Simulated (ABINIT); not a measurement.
# Quasiparticle gap of LiBr (Fm-3m) in ABINIT, part 2 of 2

Aim: the G0W0 gap of LiBr (Fm-3m) on PBE with spin-orbit coupling, step by step.

ABINIT 10.8.3; PBE and many-body steps on it, plane waves. Known limits of the many-body steps: not at the basis limit; screening head approximate; coarse k mesh.

So far. Step 2 (Ground state): The gap is direct, at Γ. Step 3 (Bands along the symmetry lines): The gap is 4.761 eV, as in the run before at this level.

## (4) Empty states on the mesh, 4×4×4 mesh, 92 bands

Level of this step: DFT, PBE with spin-orbit coupling, plane waves, norm-conserving pseudopotentials (ABINIT).

The sums over transitions need many empty states on a uniform mesh; this step solves for them.

Input file run.abi:

```
acell 3*1.0 Angstrom
rprim 
  0.000000000000 2.750650000000 2.750650000000
  2.750650000000 0.000000000000 2.750650000000
  2.750650000000 2.750650000000 0.000000000000
ntypat 2
znucl 3 35
natom 2
typat 1 2
xred 
  0.000000000000 0.000000000000 0.000000000000
  0.500000000000 0.500000000000 0.500000000000
pp_dirpath "pseudos"
pseudos "Li.upf, Br.upf"
ecut 33
nspinor 2
ngkpt 4 4 4
nshiftk 1
shiftk 0 0 0
kptopt 1
chksymbreak 0
iscf -2
irdden 1
istwfk *1
nband 92
nbdbuf 8
tolwfr 1e-09
nstep 60
prtvol 0
indata_prefix "in"
outdata_prefix "out"
tmpdata_prefix "tmp"
```

The run is started by

```console
OMP_NUM_THREADS=1 mpirun -n 4 abinit run.abi > log
```

Numbers of over 12 decimals in the logs are rounded to 6 here.

The log of the run:

```text
.Version 10.8.3 of ABINIT. v10.8.2 released Aug 2026.

 Symmetries : space group Fm -3 m (#225); Bravais cF (face-center cubic)
[... echo of the input left out ...]
== DATASET  1 ==================================================================
-   mpi_nproc: 4, omp_nthreads: 1 (-1 if OMP is not activated)

--- !DatasetInfo
iteration_state: {dtset: 1, }
dimensions: {natom: 2, nkpt: 8, mband: 92, nsppol: 1, nspinor: 2, nspden: 1, mpw: 2637, }
cutoff_energies: {ecut:  33.0, pawecutdg:  -1.0, }
electrons: {nelect:   1.00000000E+01, charge:   0.00000000E+00, occopt:   1.00000000E+00, tsmear:   1.00000000E-02, }

 Real(R)+Recip(G) space primitive vectors, cartesian coordinates (Bohr,Bohr^-1):
 R(1)=  0.0000000  5.1979752  5.1979752  G(1)= -0.0961913  0.0961913  0.0961913
 R(2)=  5.1979752  0.0000000  5.1979752  G(2)=  0.0961913 -0.0961913  0.0961913
 R(3)=  5.1979752  5.1979752  0.0000000  G(3)=  0.0961913  0.0961913 -0.0961913
 Unit cell volume ucvol=  2.8088762E+02 bohr^3
 Angles (23,13,12)=  6.00000000E+01  6.00000000E+01  6.00000000E+01 degrees

 getcut: wavevector=  0.0000  0.0000  0.0000  ngfft=  40  40  40
         ecut(hartree)=     33.000   => boxcut(ratio)=   2.10421

--- Pseudopotential description ------------------------------------------------
- Li Generated using ONCVPSP code by D. R. Hamann
-  3.00000   3.00000  180418                  znucl, zion, pspdat
12 -101130 1 -1 1944                          pspcod,pspxc,lmax,lloc,mmax
     nproj     2     2     0     0
     spin-orbit psp
        nprojso     3     0     0
  pspatm : epsatm=    2.74388100
         --- l  ekb(1:nproj) -->
             0   -4.951545   -1.544799
             1   -2.250662   -0.474686
  spin-orbit 1    0.001498   -0.000454    0.000195
 pspatm: atomic psp has been read  and splines computed

- Br Generated using ONCVPSP code by D. R. Hamann
- 35.00000   7.00000  180423                  znucl, zion, pspdat
12 -101130 2 -1 1110                          pspcod,pspxc,lmax,lloc,mmax
     nproj     2     3     3     0
     spin-orbit psp
        nprojso     4     4     0
  pspatm : epsatm=   11.65225461
         --- l  ekb(1:nproj) -->
             0    0.878030    8.455347
             1    5.296960    0.884184    0.010490
             2    2.601663    0.386433    0.000588
  spin-orbit 1    0.408712   -0.253934    0.061012   -0.000372
  spin-orbit 2    0.108928   -0.011508    0.005488   -0.000068
 pspatm: atomic psp has been read  and splines computed

--------------------------------------------------------------------------------

================================================================================
 prteigrs : about to open file out_EIG
 Non-SCF case, kpt    1 (  0.00000  0.00000  0.00000), residuals and eigenvalues=
  5.91E-10  7.22E-10  3.68E-11  9.54E-11  8.83E-11  9.10E-11  8.87E-11  1.05E-10
  1.17E-10  2.03E-10  5.10E-11  6.50E-10  3.13E-11  1.65E-10  2.75E-10  5.32E-10
  1.98E-10  8.12E-10  3.81E-10  6.58E-10  5.62E-11  2.11E-10  2.48E-10  4.08E-10
[...]
1.19E-08  4.20E-08  7.23E-08  3.72E-07
 -1.6072E+00 -1.6072E+00 -4.7055E-01 -4.7055E-01  9.4390E-03  9.4390E-03
  2.9438E-02  2.9438E-02  2.9438E-02  2.9438E-02  2.0441E-01  2.0441E-01
  4.0921E-01  4.0921E-01  4.0921E-01  4.0921E-01  4.0973E-01  4.0973E-01
[...]
1.7397E+00  1.7397E+00  1.8122E+00  1.8122E+00  1.8122E+00  1.8122E+00
  1.8122E+00  1.8122E+00  1.8442E+00  1.8442E+00  1.8442E+00  1.8442E+00
  1.8442E+00  1.8442E+00
 prteigrs : prtvol=0 or 1, do not print more k-points.

--- !ResultsGS
iteration_state: {dtset: 1, }
comment   : Summary of ground state results
lattice_vectors:
- [  0.0000000,   5.1979752,   5.1979752, ]
- [  5.1979752,   0.0000000,   5.1979752, ]
- [  5.1979752,   5.1979752,   0.0000000, ]
lattice_lengths: [   7.35105,    7.35105,    7.35105, ]
lattice_angles: [ 60.000,  60.000,  60.000, ] # degrees, (23, 13, 12)
lattice_volume:   2.8088762E+02
convergence: {deltae:  0.000E+00, res2:  0.000E+00, residm:  9.949E-10, diffor:  0.000E+00, }
etotal    :  -2.30526189E+01
entropy   :   0.00000000E+00
fermie    :   2.94384141E-02
cartesian_stress_tensor: null
pressure_GPa: null
xred      :
- [  0.0000E+00,   0.0000E+00,   0.0000E+00, Li]
- [  5.0000E-01,   5.0000E-01,   5.0000E-01, Br]
cartesian_forces: null
force_length_stats: {min: null, max: null, mean: null, }

 Integrated electronic density in atomic spheres:
 ------------------------------------------------
 Atom  Sphere_radius  Integrated_density
    1        2.00000          2.15256819
    2        2.00000          4.27228199
================================================================================

 ----iterations are completed or convergence reached----

 Mean square residual over all n,k,spin=   39.616E-11; max=  99.491E-11
 reduced coordinates (array xred) for    2 atoms
       0.000000000000      0.000000000000      0.000000000000
       0.500000000000      0.500000000000      0.500000000000

 cartesian coordinates (angstrom) at end:
    1      0.000000     0.000000     0.000000
    2      2.750650     2.750650     2.750650
 length scales=  1.889726125908  1.889726125908  1.889726125908 bohr
              =  1.000000000000  1.000000000000  1.000000000000 angstroms
 prteigrs : about to open file out_EIG
 Eigenvalues (hartree) for nkpt=   8  k points:
 kpt#   1, nband= 92, wtk=  0.01563, kpt=  0.0000  0.0000  0.0000 (reduced coord)
[...]
1.73050    1.73050    1.73144    1.73144    1.73144    1.73144    1.73975    1.73975
   1.81224    1.81224    1.81224    1.81224    1.81224    1.81224    1.84419    1.84419
   1.84419    1.84419    1.84419    1.84419
 prteigrs : prtvol=0 or 1, do not print more k-points.

== END DATASET(S) ==============================================================
================================================================================

 -outvars: echo values of variables after computation  --------
            nband          92
             nkpt           8
          spgroup         225
 [... the other variables as echoed above ...]

 Calculation completed.
```

The job ended after 30 s (4 MPI ranks of Intel Xeon Platinum 8488C (Sapphire Rapids), shared host; peak memory 0.36 GiB).

This step gave:

| Item | Value |
| --- | --- |
| gap | 4.761 eV |
| k of the valence top | 0, 0, 0 |
| k of the conduction bottom | 0, 0, 0 |
| least direct gap | 4.761 eV |
| k points computed | 8 |
| lowest point of the top converged band, above the valence top | 46.61 eV |

On this mesh the gap is 4.761 eV.

## (5) Screening, 4×4×4 mesh, 84 bands, screening to 119.7 eV

The RPA dielectric matrix is built and inverted for each q.

This step: RPA screening on PBE with spin-orbit coupling, plane waves, norm-conserving pseudopotentials.

Changes to run.abi since step 4:

```diff
@@ -21,10 +21,11 @@
 chksymbreak 0
-iscf -2
-irdden 1
 istwfk *1
-nband 92
-nbdbuf 8
-tolwfr 1e-09
-nstep 60
-prtvol 0
+occopt 1
+irdwfk 1
+optdriver 3
+nband 84
+ecuteps 4.4
+inclvkb 0
+awtr 1
+symchi 1
 indata_prefix "in"
```

The log of the run:

```text
.Version 10.8.3 of ABINIT. v10.8.2 released Aug 2026.

 Symmetries : space group Fm -3 m (#225); Bravais cF (face-center cubic)
[... echo of the input left out ...]
== DATASET  1 ==================================================================
-   mpi_nproc: 4, omp_nthreads: 1 (-1 if OMP is not activated)

--- !DatasetInfo
iteration_state: {dtset: 1, }
dimensions: {natom: 2, nkpt: 8, mband: 84, nsppol: 1, nspinor: 2, nspden: 1, mpw: 2637, }
cutoff_energies: {ecut:  33.0, pawecutdg:  -1.0, }
electrons: {nelect:   1.00000000E+01, charge:   0.00000000E+00, occopt:   1.00000000E+00, tsmear:   1.00000000E-02, }

 SCREENING: Calculation of the susceptibility and dielectric matrices

 Based on a program developped by R.W. Godby, V. Olevano, G. Onida, and L. Reining.
 Incorporated in ABINIT by V. Olevano, G.-M. Rignanese, and M. Torrent.
.Using double precision arithmetic ; gwpc =  8

[... cell and pseudopotentials left out ...]
--------------------------------------------------------------------------------

 ==== K-mesh for the wavefunctions ====
 Number of points in the irreducible wedge :     8
[... list of points left out ...]
 Together with 48 symmetry operations and time-reversal symmetry
 yields    64 points in the full Brillouin Zone.

 ==== Q-mesh for the screening function ====
 Number of points in the irreducible wedge :     8
[... list of points left out ...]
 Together with 48 symmetry operations and time-reversal symmetry
 yields    64 points in the full Brillouin Zone.

 setmesh: FFT mesh size selected  =    25x   25x   25
          total number of points  =        15625

 vcoul_init : cutoff-mode = AUXILIARY_FUNCTION
 q-points for optical limit:   1
     1)      0.000010    0.000020    0.000030

- screening: taking advantage of time-reversal symmetry
- Maximum band index for partially occupied states nbvw = 10
- Remaining bands to be divided among processors   nbcw = 74
- Number of bands treated by each node ~18

 Number of electrons calculated from density =   10.0000; Expected =   10.0000
 average of density, n =  0.035601
 r_s =    1.8857
 omega_plasma =   18.2008 [eV]

 calculating chi0 at frequencies [eV] :
  1    0.000000E+00    0.000000E+00
  2    0.000000E+00    1.820075E+01

--------------------------------------------------------------------------------
  q-point number  1        q = ( 0.000000, 0.000000, 0.000000) [r.l.u.]
--------------------------------------------------------------------------------
[... chi0 elements left out ...]
 For q-point:  0.000010 0.000020 0.000030
  dielectric constant =   3.2301
  dielectric constant without local fields =   3.8091

  Average fulfillment of the sum rule on Im[epsilon] for q-point    1 :     67.91  [%]
[... wings left out ...]
  q-point number  2        q = ( 0.250000, 0.000000, 0.000000) [r.l.u.]
--------------------------------------------------------------------------------
[... chi0 elements left out ...]
  Average fulfillment of the sum rule on Im[epsilon] for q-point    2 :     84.11  [%]

 [... 6 further q-points ...]
```

It took 19 s on 4 MPI ranks; peak memory 0.83 GiB.

This step gave:

```yaml
eps_infinity_with_local_fields_on_this_mesh_along_the_program_s_q_direction: 3.230
the_same_without_local_fields: 3.809
plasma_frequency: 18.20 eV
plane_waves_in_the_screening_matrix: 137
```

Local fields lower ε∞ by 15 %. On a Γ-centred mesh this coarse the value itself is usually too large, while a short band sum pulls it down.

## (6) Self-energy, 4×4×4 mesh, 84 bands, screening to 119.7 eV

The self-energy is evaluated for the states that the input lists, and the levels follow from it, in one-shot runs by the linearised quasiparticle equation.

This step: G0W0 on PBE with spin-orbit coupling, plane waves, norm-conserving pseudopotentials.

Changes to run.abi since step 5:

```diff
@@ -24,8 +24,15 @@
 irdwfk 1
-optdriver 3
+optdriver 4
 nband 84
+gwcalctyp 0
+ecutsigx 33
+symsigma 0
+nkptgw 1
+kptgw 
+  0.0000000000 0.0000000000 0.0000000000
+bdgw 
+  7 16
 ecuteps 4.4
-inclvkb 0
-awtr 1
-symchi 1
+irdscr 1
+ppmodel 1
 indata_prefix "in"
```

The log of the run:

```text
.Version 10.8.3 of ABINIT. v10.8.2 released Aug 2026.

 Symmetries : space group Fm -3 m (#225); Bravais cF (face-center cubic)
[... echo of the input left out ...]
== DATASET  1 ==================================================================
-   mpi_nproc: 4, omp_nthreads: 1 (-1 if OMP is not activated)

--- !DatasetInfo
iteration_state: {dtset: 1, }
dimensions: {natom: 2, nkpt: 8, mband: 84, nsppol: 1, nspinor: 2, nspden: 1, mpw: 2637, }
cutoff_energies: {ecut:  33.0, pawecutdg:  -1.0, }
electrons: {nelect:   1.00000000E+01, charge:   0.00000000E+00, occopt:   1.00000000E+00, tsmear:   1.00000000E-02, }

 SIGMA: Calculation of the GW corrections

 Based on a program developped by R.W. Godby, V. Olevano, G. Onida, and L. Reining.
 Incorporated in ABINIT by V. Olevano, G.-M. Rignanese, and M. Torrent.
.Using double precision arithmetic ; gwpc =  8

[... cell and pseudopotentials left out ...]
--------------------------------------------------------------------------------

 ==== K-mesh for the wavefunctions ====
 Number of points in the irreducible wedge :     8
[... list of points left out ...]
 Together with 48 symmetry operations and time-reversal symmetry
 yields    64 points in the full Brillouin Zone.

 ==== Q-mesh for screening function ====
 Number of points in the irreducible wedge :     8
[... list of points left out ...]
 Together with 48 symmetry operations and time-reversal symmetry
 yields    64 points in the full Brillouin Zone.

 vcoul_init : cutoff-mode = AUXILIARY_FUNCTION
 q-points for optical limit:   1
     1)      0.000010    0.000020    0.000030
 setmesh: FFT mesh size selected  =    40x   40x   40
          total number of points  =        64000

 Number of electrons calculated from density =   10.0000; Expected =   10.0000
 average of density, n =  0.035601
 r_s =    1.8857
 omega_plasma =   18.2008 [eV]

 === KS Band Gaps ===
  >>>> For spin  1
   Minimum direct gap =   4.7613 [eV], located at k-point      :   0.0000  0.0000  0.0000
   Fundamental gap    =   4.7613 [eV], Top of valence bands at :   0.0000  0.0000  0.0000
                                       Bottom of conduction at :   0.0000  0.0000  0.0000
 SIGMA fundamental parameters:
 PLASMON POLE MODEL  1
 number of plane-waves for SigmaX                 2637
 number of plane-waves for SigmaC and W            137
 number of plane-waves for wavefunctions          2637
 number of bands                                    84
 number of independent spin polarizations            1
 number of spinorial components                      2
 number of k-points in IBZ                           8
 number of q-points in IBZ                           8
 number of symmetry operations                      48
 number of k-points in BZ                           64
 number of q-points in BZ                           64
 number of frequencies for dSigma/dE                 9
 frequency step for dSigma/dE [eV]                0.25
 number of omega for Sigma on real axis              0
 max omega for Sigma on real axis  [eV]           0.00
 zcut for avoiding poles [eV]                     0.10

 EPSILON^-1 parameters (SCR file):
 dimension of the eps^-1 matrix on file            137
 dimension of the eps^-1 matrix used               137
 number of plane-waves for wavefunctions          2637
 number of bands                                    84
 number of q-points in IBZ                           8
 number of frequencies                               2
 number of real frequencies                          1
 number of imag frequencies                          1

 matrix elements of self-energy operator (all in [eV])

 Perturbative Calculation

--- !SelfEnergy_ee
iteration_state: {dtset: 1, }
kpoint     : [   0.000,    0.000,    0.000, ]
spin       : 1
KS_gap     :    4.761
QP_gap     :    6.742
Delta_QP_KS:    1.981
data: !SigmaeeData |
     Band     E0 <VxcDFT>   SigX SigC(E0)      Z dSigC/dE  Sig(E)    E-E0       E
        7   0.801 -13.152 -16.666   2.128   0.810  -0.234 -14.275  -1.124  -0.323
        8   0.801 -13.152 -16.664   2.127   0.811  -0.234 -14.275  -1.123  -0.322
        9   0.801 -13.152 -16.652   2.123   0.810  -0.234 -14.268  -1.116  -0.315
       10   0.801 -13.152 -16.656   2.124   0.810  -0.234 -14.270  -1.118  -0.317
       11   5.562  -8.501  -4.279  -3.196   0.841  -0.189  -7.638   0.863   6.425
       12   5.562  -8.501  -4.279  -3.196   0.841  -0.189  -7.638   0.863   6.425
       13  11.135  -8.414  -3.720  -3.409   0.836  -0.197  -7.340   1.073  12.209
       14  11.135  -8.414  -3.720  -3.409   0.836  -0.197  -7.340   1.074  12.209
       15  11.135  -8.414  -3.719  -3.410   0.836  -0.197  -7.340   1.074  12.209
       16  11.135  -8.414  -3.721  -3.409   0.836  -0.197  -7.340   1.073  12.209

== END DATASET(S) ==============================================================
================================================================================

 -outvars: echo values of variables after computation  --------
           etotal      0.0000000000E+00
            nband          84
             nkpt           8
          spgroup         225
 [... the other variables as echoed above ...]

 Calculation completed.
```

Elapsed: 31 s, on 4 MPI ranks; peak memory 0.85 GiB; 2.1 min of CPU time.

This step gave:

```
G0W0 gap on the points computed              : 6.74 eV
starting gap on the mesh                     : 4.761 eV
k of the valence top                         : 0, 0, 0
k of the conduction bottom                   : 0, 0, 0
Z at the valence top                         : 0.81
Z at the conduction bottom                   : 0.841
least direct G0W0 gap on the computed points : 6.74 eV
```

The gap on the mesh goes from 4.76 eV to 6.74 eV, a correction of +1.98 eV.

Limits: finite bands, cutoff and mesh; screening head approximate; coarse k mesh. v1 is the top filled band, c1 the lowest empty one. The levels before and after the correction (eV, zero at the valence-band top of each column):

```csv
,conduction bottom,valence top
Kohn-Sham,4.76,0.00
G0W0,6.74,0.00
```

```csv
,level,energy (eV)
Kohn-Sham,Γ v4-v3,0.000
Kohn-Sham,Γ v2-v1,0.000
Kohn-Sham,Γ c1-c2,4.761
Kohn-Sham,Γ c3-c6,10.334
G0W0,Γ v4-v3,-0.008
G0W0,Γ v2-v1,0.000
G0W0,Γ c1-c2,6.740
G0W0,Γ c3-c6,12.524
```

## (7) Where the time went

Times are wall times on 4 MPI ranks of Intel Xeon Platinum 8488C (Sapphire Rapids), shared host, good to a factor of about two.

```csv
step,time,share,memory (GiB)
ground state,14 s,13 %,0.35
bands along the symmetry lines,15 s,14 %,0.34
empty states on the mesh,30 s,27 %,0.36
screening,19 s,17 %,0.83
self-energy,31 s,28 %,0.85
```

## (8) What came out

| Item | Value |
| --- | --- |
| PBE gap | 4.76 eV, direct |
| G0W0 gap on the mesh | 6.74 eV |
| GW settings | 4×4×4 mesh, 84 bands, screening to 119.7 eV, Godby-Needs plasmon pole |
| known limits | not at the basis limit; screening head approximate; coarse k mesh |

**Reading.** G0W0 moves the gap on the mesh from 4.76 eV to 6.74 eV (+1.98 eV), with Z of 0.81 and 0.84 at the edges. Local fields lower the RPA ε∞ on this mesh from 3.81 to 3.23; a Γ-centred mesh this coarse tends to raise both, most where the direct gap is narrow, while a short band sum lowers them. Only 1 of the mesh's irreducible points was corrected, so a valley elsewhere could overtake. Bands and cutoff are finite, so the gap is not at the basis limit. The miss can reach some tenths of an eV and take either sign; the mesh is an error of its own. In the G0W0 run levels were corrected at 1 k point alone, so a gap called «on the mesh» is the least over those, and an edge elsewhere would be missed. The 4×4×4 mesh is coarse for this cell, which bears on the long-range parts of exchange and screening. The long-wavelength limit of the screening leaves out the non-local commutator, which shifts ε∞.

[Paths, hosts, dates, memory and timing lines, banners, echoed tables and standing remarks are left out of the program output.]

[Logs are printed without paths, hosts, clocks, repeated set-up lines and the standing remarks that a program may print on its own settings, such as how far it seeks lower states.]

[Runs of the session that timed out or met a known fault of the program may be left out.]

[Hosts, paths, dates, database ids (printed as entryN), source tags and the programs' standing remarks are cut or masked in the printed files.]

[G0W0 gaps are taken among the corrected bands and points alone; a level outside them can change the order at an edge.]

[Where the unnamed code stands beside ABINIT at settings called matched, ABINIT's density can come from a denser mesh and the files from another edition; pairs whose starting gaps differed by over 0.03 eV were left out, so agreement reads better than it is.]
